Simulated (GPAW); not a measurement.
**Cu2Se (Berzelianite, F-43m): the Se K absorption edge**

Aim: the dependence of the Se K near-edge features of Cu2Se (Berzelianite, F-43m) on volume.

Calculated with GPAW 26.7.0; X-ray absorption from dipole matrix elements to empty bands, plane-wave PAW PBE.

The database entry behind the starting cell is an old determination (1945), so it need not match the best structure at ambient conditions.

### Step 1. Set-up

Symmetry: F-43m, No. 216, cubic system. Conventional cell: a = 5.840 Å, b = 5.840 Å, c = 5.840 Å, α = 90.00°, β = 90.00°, γ = 90.00°. Se has 10 Cu at 2.53 to 2.92 Å nearest. Cu has 4 Cu at 2.53 Å and 6 Se at 2.92 Å nearest. Cu has 4 Se at 2.53 Å and 4 Cu at 2.53 Å nearest. Farther neighbours and most contacts between anions are not listed.

### Step 2. The field without a hole

A plain self-consistent run shows whether there is a gap, which decides the set-up of the core-hole run.

The input, scf.py:

```python
import numpy as np
from ase import Atoms
from ase.parallel import parprint, paropen
from gpaw import GPAW, PW, FermiDirac, Mixer, MixerDif, setup_paths
from gpaw.test import gen
setup_paths.insert(0, '.')
gen('Se', name='nch1s', xcname='PBE', corehole=(1, 0, 0), write_xml=True)
from gpaw.mpi import world
world.barrier()

atoms = Atoms('SeCu2',
    cell=[[0, 2.92, 2.92],
     [2.92, 0, 2.92],
     [2.92, 2.92, 0]],
    scaled_positions=[[0, 0, 0],
     [0.5, 0.5, 0.5],
     [0.75, 0.75, 0.75]],
    pbc=True)
atoms.calc = calc = GPAW(legacy_gpaw=True, mode=PW(430), xc='PBE', setups={0: 'nch1s'},
    kpts={'size': (7, 7, 7), 'gamma': True}, occupations=FermiDirac(0.05),
    charge=0, mixer=Mixer(0.1, 5, 50), maxiter=150,
    convergence={'density': 0.0001}, txt='scf.txt')
energy = atoms.get_potential_energy() + calc.get_reference_energy()
ef = calc.get_fermi_level()
out = dict(energy=energy, fermi=ef, forces=atoms.get_forces().tolist())
parprint(f'all-electron energy {energy:.4f} eV, Fermi level {ef:.4f} eV')
ev = np.array([[calc.get_eigenvalues(k, s) for k in range(len(calc.get_ibz_k_points()))] for s in range(calc.get_number_of_spins())])
out['homo'], out['lumo'], out['counts'] = ev[ev < ef].max(), ev[ev > ef].min(), sorted(set((ev < ef).sum((0, 2)).tolist()))
out['filled'] = (ev[:, 0] < ef).sum(1).tolist()
import json
with paropen('out.json', 'w') as f:
    json.dump(out, f)
```

Launch:

```bash
$ OMP_NUM_THREADS=1 mpirun -n 2 gpaw python scf.py
```

Numbers of over 12 decimals in the logs are rounded to 6 here.

Output:

```text
Input parameters:
  convergence: {density: 0.0001}
  kpts: {gamma: True,
         size: (7, 7, 7)}
  maxiter: 150
  mixer: {backend: pulay,
          beta: 0.1,
          method: separate,
          nmaxold: 5,
          weight: 50}
  mode: {ecut: 430.0,
         name: pw}
  occupations: {fixmagmom: False,
                name: fermi-dirac,
                width: 0.05}
  setups: {0: nch1s}
  xc: PBE

Initialize ...

[... PAW data sets ...]

Reference energy: -156146.436659  # eV

Spin-paired calculation

[... convergence settings ...]
Symmetries present (total): 24
  [... symmetry matrices ...]

343 k-points: 7 x 7 x 7 Monkhorst-Pack grid
20 k-points in the irreducible part of the Brillouin zone
       k-points in crystal coordinates                weights
   0:     0.00000000    0.00000000    0.00000000          1/343
   1:     0.14285714    0.14285714    0.00000000          6/343
   2:     0.14285714    0.14285714    0.14285714          8/343
   3:     0.28571429    0.14285714    0.14285714         12/343
   4:     0.28571429    0.28571429    0.00000000          6/343
   5:     0.28571429    0.28571429    0.14285714         24/343
   6:     0.28571429    0.28571429    0.28571429          8/343
   7:     0.42857143   -0.28571429   -0.28571429         12/343
   8:     0.42857143    0.28571429   -0.42857143         48/343
   9:     0.42857143    0.28571429   -0.28571429         24/343
          ...
  19:     0.42857143    0.42857143    0.42857143          8/343

Wave functions: Plane wave expansion
  Cutoff energy: 430.000 eV
  Number of coefficients (min, max): 965, 1018
  Pulay-stress correction: 0.000000 eV/Ang^3 (de/decut=0.000000)
  Using FFTW library
  Wavefunction extrapolation:
    Improved wavefunction reuse through dual PAW basis

Occupation numbers: Fermi-Dirac:
  width: 0.0500  # eV

Eigensolver
   Davidson(niter=2)

Densities:
  Coarse grid: 20*20*20 grid
  Fine grid: 40*40*40 grid
  Total Charge: 0.000000

Density mixing:
  Method: separate
  Backend: pulay
  Linear mixing parameter: 0.1
  old densities: 5
  Width of damping distribution: 1.1
  Damping of long wavelength oscillations: 50

[... Hamiltonian set-up ...]
Number of atoms: 3
Number of atomic orbitals: 22
Number of bands in calculation: 21
Number of valence electrons: 28
Bands to converge: occupied

... initialized

Initializing position-dependent things.

Density initialized from atomic densities
Creating initial wave functions:
  21 bands from LCAO basis set

                     Cu

                Cu

       Se

Atomic positions and initial magnetic moments

Positions:
   0 Se     0.000000    0.000000    0.000000    ( 0.0000,  0.0000,  0.0000)
   1 Cu     2.920000    2.920000    2.920000    ( 0.0000,  0.0000,  0.0000)
   2 Cu     4.380000    4.380000    4.380000    ( 0.0000,  0.0000,  0.0000)

Unit cell:
           periodic     x           y           z      points  spacing
  1. axis:    yes    0.000000    2.920000    2.920000    20     0.1686
  2. axis:    yes    2.920000    0.000000    2.920000    20     0.1686
  3. axis:    yes    2.920000    2.920000    0.000000    20     0.1686

  Lengths:   4.129504   4.129504   4.129504
  Angles:   60.000000  60.000000  60.000000

Effective grid spacing dv^(1/3) = 0.1839

iter:   1   -11.725814
iter:   2   -10.827753   -1.72  -1.34
iter:   3   -10.602987   -1.76  -1.52
iter:   4   -10.590569   -2.63  -1.67
iter:   5   -10.579132   -3.31  -1.96
iter:   6   -10.577966c  -4.01  -2.89
iter:   7   -10.578538c  -3.88  -2.91
iter:   8   -10.577753c  -4.25  -3.11
iter:   9   -10.577772c  -5.78  -3.78
iter:  10   -10.577751c  -6.55  -3.93
iter:  11   -10.577732c  -6.00  -4.00
iter:  12   -10.577732c  -7.47c -4.39c

Converged after 12 iterations.

Dipole moment: (2.318271, 2.318271, 2.318271) |e|*Ang

Energy contributions relative to reference atoms: (reference = -156146.436659)

Kinetic:        -10.343034
Potential:       +6.751236
External:        +0.000000
XC:              -7.224733
Entropy (-ST):   -0.005085
Local:           +0.241341
SIC:             +0.000000
--------------------------
Free energy:    -10.580274
Extrapolated:   -10.577732

Showing only first 2 kpts
 Kpt  Band  Eigenvalues  Occupancy
  0    12      6.53939    1.97650
  0    13      6.53939    1.97649
  0    14      6.53939    1.97649
  0    15     12.12744    0.00000

  1    12      6.30971    1.99976
  1    13      6.30971    1.99976
  1    14      7.57218    0.00000
  1    15     10.90904    0.00000

Fermi level: 6.76099

No gap
No difference between direct/indirect transitions

Forces in eV/Ang:
  0 Se    0.00000    0.00000    0.00000
  1 Cu   -0.00000   -0.00000    0.00000
  2 Cu    0.00000   -0.00000   -0.00000
Scalar-relativistic atomic PBE calculation for Se (Selenium, Z=34)
Core hole in 1s state (1s occupation: 2.0)
600 radial gridpoints.
|------------------------------------------------|
|------------------------------------------------|
[... the atom generator's iteration count ...]

Energy contributions:
-------------------------
Kinetic:    +2477.789467
XC:           -87.790224
Potential:  -4819.259293
-------------------------
Total:      -2429.260050

state      eigenvalue         ekin         rmax
-----------------------------------------------
1s^2.0 :  -459.242753   587.200225        0.029
2s^2.0 :   -59.035804   114.329805        0.165
2p^6.0 :   -51.951958   111.151680        0.132
3s^2.0 :    -7.842399    26.895981        0.502
3p^6.0 :    -5.622421    24.303443        0.500
3d^10.0:    -1.952373    19.200755        0.453
4s^2.0 :    -0.634914     3.625453        1.511
4p^4.0 :    -0.239319     2.237064        1.809
-----------------------------------------------
(units: Bohr and Hartree)

Generating PAW setup
Kinetic energy of the core from tauc = 2492.234148
Cutoffs:
rc(s)=1.600
rc(p)=1.900
rc(d)=1.600
rc(vbar)=1.440
rc(comp)=1.600
rc(nct)=1.900

Kinetic energy of the core states: 2461.590304
Charge: 0.0
Core electrons: 28.0
Valence electrons: 6.0
Pseudo-core charge: 1.078259
Shape function alpha=3.906
Pseudo-electron charge 7.368440
state    eigenvalue         norm
--------------------------------
4s(2) :    -0.634914     1.091049
*s    :     0.365086
4p(4) :    -0.239319     1.027021
*p    :     0.760681
*d    :     0.000000
--------------------------------

Diagonalizing with gridspacing h=0.050

state   all-electron     PAW
-------------------------------
4s:      -0.634914    -0.635422
4p:      -0.239319    -0.239692
*d:                    0.039336
*f:                    0.072876
-------------------------------
all-electron energy -156157.0144 eV, Fermi level 6.7610 eV
```

The job ended after 7.8 s (2 MPI ranks of Arm Neoverse V1, shared host; peak memory 0.17 GiB).

The mesh shows no gap, so the system is treated as a metal and the core electron is put at the Fermi level (neutral cell).

### Step 3. Supercell without a hole, the energy reference

The photon energy needs a difference of total energies, so the cell and mesh of the coming hole run are first run without a hole.

Edit scf.py of step 2 so:

```diff
@@ -10,12 +10,21 @@
 
-atoms = Atoms('SeCu2',
-    cell=[[0, 2.92, 2.92],
-     [2.92, 0, 2.92],
-     [2.92, 2.92, 0]],
+atoms = Atoms('Se4Cu8',
+    cell=[[0, 0, 5.84],
+     [5.84, 0, 0],
+     [0, 5.84, 0]],
     scaled_positions=[[0, 0, 0],
+     [0, 0.5, 0.5],
+     [0.5, 0.5, 0],
+     [0.5, 0, 0.5],
      [0.5, 0.5, 0.5],
-     [0.75, 0.75, 0.75]],
+     [0.5, 0, 0],
+     [0, 0, 0.5],
+     [0, 0.5, 0],
+     [0.75, 0.75, 0.75],
+     [0.75, 0.25, 0.25],
+     [0.25, 0.25, 0.75],
+     [0.25, 0.75, 0.25]],
     pbc=True)
 atoms.calc = calc = GPAW(legacy_gpaw=True, mode=PW(430), xc='PBE', setups={0: 'nch1s'},
-    kpts={'size': (7, 7, 7), 'gamma': True}, occupations=FermiDirac(0.05),
+    kpts={'size': (4, 4, 4), 'gamma': True}, occupations=FermiDirac(0.1),
     charge=0, mixer=Mixer(0.1, 5, 50), maxiter=150,
```

Output:

```text
Input parameters:
  convergence: {density: 0.0001}
  kpts: {gamma: True,
         size: (4, 4, 4)}
  maxiter: 150
  mixer: {backend: pulay,
          beta: 0.1,
          method: separate,
          nmaxold: 5,
          weight: 50}
  mode: {ecut: 430.0,
         name: pw}
  occupations: {fixmagmom: False,
                name: fermi-dirac,
                width: 0.1}
  setups: {0: nch1s}
  xc: PBE

Initialize ...

[...]
4s(2) :    -0.634914     1.091049
*s    :     0.365086
4p(4) :    -0.239319     1.027021
*p    :     0.760681
*d    :     0.000000
--------------------------------

Diagonalizing with gridspacing h=0.050

state   all-electron     PAW
-------------------------------
4s:      -0.634914    -0.635422
4p:      -0.239319    -0.239692
*d:                    0.039336
*f:                    0.072876
-------------------------------
all-electron energy -624628.0871 eV, Fermi level 6.8276 eV
[key lines of the parts left out:]
Converged after 16 iterations.
Dipole moment: (-0.000000, -0.000000, -0.000000) |e|*Ang
Free energy:    -42.375952
Fermi level: 6.82764
```

Run time: 48 s. Hardware: 2 MPI ranks; peak memory 0.27 GiB.

Reference energy: -624628.087 eV with the cores included.

(Part 1 of 3 ends here.)

[Banner, clock and machine lines of the logs are left out without a mark of their own.]

[Logs are printed without paths, hosts, clocks, repeated set-up lines and the standing remarks that a program may print on its own settings, such as how far it seeks lower states.]

[Hosts, paths, dates, database ids (printed as entryN), source tags and the programs' standing remarks are cut or masked in the printed files.]

[Lists of maxima count a maximum above −3 eV only where it reaches 4 % of the highest in the window and stands out from its surroundings by 2 % of it (1.5 % where it reaches 55 %); shoulders and weaker maxima are passed over, and of the rest the first, up to two pre-edge ones and the few strongest are named.]
